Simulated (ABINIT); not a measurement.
# Quasiparticle gap of KIO3 (R3) in ABINIT, part 3 of 3

Wanted: ground state, empty states, screening and self-energy for KIO3 (R3).

ABINIT 10.8.3; PBEsol and many-body steps on it, plane waves. Known limits of the many-body steps: not at the basis limit; screening head approximate; coarse k mesh.

So far. Step 4 (Empty states on the mesh, 2×2×2 mesh, 136 bands): On this mesh the gap is 2.279 eV. Step 5 (Screening, 2×2×2 mesh, 124 bands, screening to 98 eV): Local fields lower ε∞ by 16 %. On a Γ-centred mesh this coarse the value itself is usually too large, while a short band sum pulls it down.

### 6. Self-energy, 2×2×2 mesh, 124 bands, screening to 98 eV

The self-energy is evaluated for the states that the input lists, and the levels follow from it, in one-shot runs by the linearised quasiparticle equation.

This step: G0W0 on PBEsol with spin-orbit coupling, plane waves, norm-conserving pseudopotentials.

run.abi

```
acell 3*1.0 Angstrom
rprim 
  3.155098949409 1.821597227778 2.678999402088
  -3.155098949409 1.821597227778 2.678999402088
  0.000000000000 -3.643194455506 2.678999402123
ntypat 3
znucl 19 53 8
natom 5
typat 1 2 3 3 3
xred 
  0.505789000000 0.505789000000 0.505789000000
  0.004742000000 0.004742000000 0.004742000000
  0.599984000000 0.035378000000 0.057337000000
  0.035378000000 0.057337000000 0.599984000000
  0.057337000000 0.599984000000 0.035378000000
pp_dirpath "pseudos"
pseudos "K.upf, I.upf, O.upf"
ecut 36
nspinor 2
ngkpt 2 2 2
nshiftk 1
shiftk 0 0 0
kptopt 1
chksymbreak 0
istwfk *1
occopt 1
irdwfk 1
optdriver 4
nband 124
gwcalctyp 0
ecutsigx 36
symsigma 0
nkptgw 2
kptgw 
  0.5000000000 0.5000000000 0.5000000000
  0.0000000000 0.0000000000 0.0000000000
bdgw 
  31 38
  31 38
ecuteps 3.6
irdscr 1
ppmodel 1
indata_prefix "in"
outdata_prefix "out"
tmpdata_prefix "tmp"
```

Launch:

```sh
$ OMP_NUM_THREADS=1 mpirun -n 8 abinit run.abi > log
```

Numbers of over 12 decimals in the logs are rounded to 6 here.

Output:

```text
.Version 10.8.3 of ABINIT. v10.8.2 released Aug 2026.

 Symmetries : space group R3 (#146); Bravais hR (rhombohedral)
[... echo of the input left out ...]
== DATASET  1 ==================================================================
-   mpi_nproc: 8, omp_nthreads: 1 (-1 if OMP is not activated)

--- !DatasetInfo
iteration_state: {dtset: 1, }
dimensions: {natom: 5, nkpt: 4, mband: 124, nsppol: 1, nspinor: 2, nspden: 1, mpw: 6433, }
cutoff_energies: {ecut:  36.0, pawecutdg:  -1.0, }
electrons: {nelect:   3.40000000E+01, charge:   0.00000000E+00, occopt:   1.00000000E+00, tsmear:   1.00000000E-02, }

 SIGMA: Calculation of the GW corrections

 Based on a program developped by R.W. Godby, V. Olevano, G. Onida, and L. Reining.
 Incorporated in ABINIT by V. Olevano, G.-M. Rignanese, and M. Torrent.
.Using double precision arithmetic ; gwpc =  8

[... cell and pseudopotentials left out ...]
--------------------------------------------------------------------------------

 ==== K-mesh for the wavefunctions ====
 Number of points in the irreducible wedge :     4
[... list of points left out ...]
 Together with  3 symmetry operations and time-reversal symmetry
 yields     8 points in the full Brillouin Zone.

 ==== Q-mesh for screening function ====
 Number of points in the irreducible wedge :     4
[... list of points left out ...]
 Together with  3 symmetry operations and time-reversal symmetry
 yields     8 points in the full Brillouin Zone.

 vcoul_init : cutoff-mode = AUXILIARY_FUNCTION
 q-points for optical limit:   1
     1)      0.000010    0.000020    0.000030
 setmesh: FFT mesh size selected  =    48x   48x   48
          total number of points  =       110592

 Number of electrons calculated from density =   34.0000; Expected =   34.0000
 average of density, n =  0.054537
 r_s =    1.6358
 omega_plasma =   22.5269 [eV]

 === KS Band Gaps ===
  >>>> For spin  1
   Minimum direct gap =   2.2787 [eV], located at k-point      :   0.5000  0.5000  0.5000
   Fundamental gap    =   2.2787 [eV], Top of valence bands at :   0.5000  0.5000  0.5000
                                       Bottom of conduction at :   0.5000  0.5000  0.5000
 SIGMA fundamental parameters:
 PLASMON POLE MODEL  1
 number of plane-waves for SigmaX                 6433
 number of plane-waves for SigmaC and W            191
 number of plane-waves for wavefunctions          6433
 number of bands                                   124
 number of independent spin polarizations            1
 number of spinorial components                      2
 number of k-points in IBZ                           4
 number of q-points in IBZ                           4
 number of symmetry operations                       3
 number of k-points in BZ                            8
 number of q-points in BZ                            8
 number of frequencies for dSigma/dE                 9
 frequency step for dSigma/dE [eV]                0.25
 number of omega for Sigma on real axis              0
 max omega for Sigma on real axis  [eV]           0.00
 zcut for avoiding poles [eV]                     0.10

 EPSILON^-1 parameters (SCR file):
 dimension of the eps^-1 matrix on file            191
 dimension of the eps^-1 matrix used               191
 number of plane-waves for wavefunctions          6433
 number of bands                                   124
 number of q-points in IBZ                           4
 number of frequencies                               2
 number of real frequencies                          1
 number of imag frequencies                          1

 matrix elements of self-energy operator (all in [eV])

 Perturbative Calculation

--- !SelfEnergy_ee
iteration_state: {dtset: 1, }
kpoint     : [   0.500,    0.500,    0.500, ]
spin       : 1
KS_gap     :    2.279
QP_gap     :    3.860
Delta_QP_KS:    1.582
data: !SigmaeeData |
     Band     E0 <VxcDFT>   SigX SigC(E0)      Z dSigC/dE  Sig(E)    E-E0       E
       31   1.317 -19.346 -24.623   5.166   0.757  -0.321 -19.430  -0.084   1.233
       32   1.317 -19.346 -24.623   5.166   0.757  -0.321 -19.430  -0.084   1.233
       33   1.894 -16.960 -20.552   3.491   0.786  -0.273 -17.040  -0.079   1.814
       34   1.894 -16.960 -20.552   3.491   0.786  -0.273 -17.040  -0.079   1.814
       35   4.172 -14.027 -10.066  -2.104   0.809  -0.236 -12.525   1.502   5.675
       36   4.172 -14.027 -10.066  -2.102   0.809  -0.236 -12.523   1.504   5.676
       37   4.586 -13.375  -9.197  -2.353   0.813  -0.230 -11.892   1.483   6.069
       38   4.586 -13.375  -9.197  -2.354   0.813  -0.230 -11.892   1.483   6.069

--- !SelfEnergy_ee
iteration_state: {dtset: 1, }
kpoint     : [   0.000,    0.000,    0.000, ]
spin       : 1
KS_gap     :    5.952
QP_gap     :    7.179
Delta_QP_KS:    1.227
data: !SigmaeeData |
     Band     E0 <VxcDFT>   SigX SigC(E0)      Z dSigC/dE  Sig(E)    E-E0       E
       31   0.620 -18.630 -23.978   5.096   0.759  -0.318 -18.821  -0.191   0.429
       32   0.620 -18.630 -23.978   5.097   0.759  -0.318 -18.821  -0.191   0.429
       33   0.869 -18.685 -24.142   5.229   0.756  -0.323 -18.857  -0.172   0.696
       34   0.869 -18.685 -24.142   5.229   0.756  -0.323 -18.857  -0.172   0.696
       35   6.820  -9.624  -5.268  -3.104   0.842  -0.187  -8.570   1.055   7.875
       36   6.820  -9.624  -5.268  -3.104   0.842  -0.187  -8.570   1.055   7.875
       37   8.061 -16.405 -10.837  -2.906   0.784  -0.275 -14.317   2.089  10.150
       38   8.061 -16.405 -10.836  -2.905   0.784  -0.275 -14.316   2.090  10.151

== END DATASET(S) ==============================================================
================================================================================

 -outvars: echo values of variables after computation  --------
           etotal      0.0000000000E+00
            nband         124
             nkpt           4
          spgroup         146
 [... the other variables as echoed above ...]

 Calculation completed.
```

Wall time 16 s (8 MPI ranks of Arm Neoverse V1, shared host); peak memory 1.9 GiB.

This step gave:

* G0W0 gap on the points computed: 3.861 eV
* starting gap on the mesh: 2.279 eV
* k of the valence top: 0.5, 0.5, 0.5
* k of the conduction bottom: 0.5, 0.5, 0.5
* Z at the valence top: 0.786
* Z at the conduction bottom: 0.809
* least direct G0W0 gap on the computed points: 3.861 eV

The gap on the mesh goes from 2.28 eV to 3.86 eV, a correction of +1.58 eV.

Limits: finite bands, cutoff and mesh; screening head approximate; coarse k mesh. v1 is the top filled band, c1 the lowest empty one. Levels before and after the correction, in eV, zero at the valence-band top of each column:

|  | conduction bottom | valence top |
| --- | --- | --- |
| Kohn-Sham | 2.28 | 0.00 |
| G0W0 | 3.86 | 0.00 |

|  | level | energy (eV) |
| --- | --- | --- |
| Kohn-Sham | (0.5 0.5 0.5) v4-v3 | -0.577 |
| Kohn-Sham | (0.5 0.5 0.5) v2-v1 | 0.000 |
| Kohn-Sham | (0.5 0.5 0.5) c1-c2 | 2.279 |
| Kohn-Sham | (0.5 0.5 0.5) c3-c4 | 2.692 |
| G0W0 | (0.5 0.5 0.5) v4-v3 | -0.581 |
| G0W0 | (0.5 0.5 0.5) v2-v1 | 0.000 |
| G0W0 | (0.5 0.5 0.5) c1-c2 | 3.861 |
| G0W0 | (0.5 0.5 0.5) c3-c4 | 4.255 |

### 7. Where the time went

Times are wall times on 8 MPI ranks of Arm Neoverse V1, shared host, good to a factor of about two.

| step | time | share | memory (GiB) |
| --- | --- | --- | --- |
| ground state | 98 s | 27 % | 0.84 |
| bands along the symmetry lines | 2.3 min | 38 % | 0.91 |
| empty states on the mesh | 90 s | 25 % | 0.73 |
| screening | 17 s | 5 % | 2.2 |
| self-energy | 16 s | 4 % | 1.9 |

### 8. Summary of results

```json
{
  "PBEsol gap": "2.23 eV, direct",
  "G0W0 gap on the mesh": "3.86 eV",
  "G0W0 gap over the zone (rigid shift)": "3.81 eV",
  "GW settings": "2×2×2 mesh, 124 bands, screening to 98 eV, Godby-Needs plasmon pole",
  "known limits": "not at the basis limit; screening head approximate; coarse k mesh"
}
```

**Reading.** G0W0 moves the gap on the mesh from 2.28 eV to 3.86 eV (+1.58 eV), with Z of 0.79 and 0.81 at the edges. The mesh misses the band edges by 0.05 eV in all; a rigid shift gives 3.81 eV for the zone. Local fields lower the RPA ε∞ on this mesh from 6.40 to 5.40; a Γ-centred mesh this coarse tends to raise both, most where the direct gap is narrow, while a short band sum lowers them. Only 2 of the mesh's irreducible points were corrected, so a valley elsewhere could overtake. Bands and cutoff are finite, so the gap is not at the basis limit. The miss can reach some tenths of an eV and take either sign; the mesh is an error of its own. In the G0W0 run levels were corrected at 2 k points alone, so a gap called «on the mesh» is the least over those, and an edge elsewhere would be missed. The 2×2×2 mesh is coarse for this cell, which bears on the long-range parts of exchange and screening. The long-wavelength limit of the screening leaves out the non-local commutator, which shifts ε∞.

[Paths, hosts, dates, memory and timing lines, banners, echoed tables and standing remarks are left out of the program output.]

[Logs are printed without paths, hosts, clocks, repeated set-up lines and the standing remarks that a program may print on its own settings, such as how far it seeks lower states.]

[Runs of the session that timed out or met a known fault of the program may be left out.]

[Hosts, paths, dates, database ids (printed as entryN), source tags and the programs' standing remarks are cut or masked in the printed files.]

[G0W0 gaps are taken among the corrected bands and points alone; a level outside them can change the order at an edge.]

[Where the unnamed code stands beside ABINIT at settings called matched, ABINIT's density can come from a denser mesh and the files from another edition; pairs whose starting gaps differed by over 0.03 eV were left out, so agreement reads better than it is.]
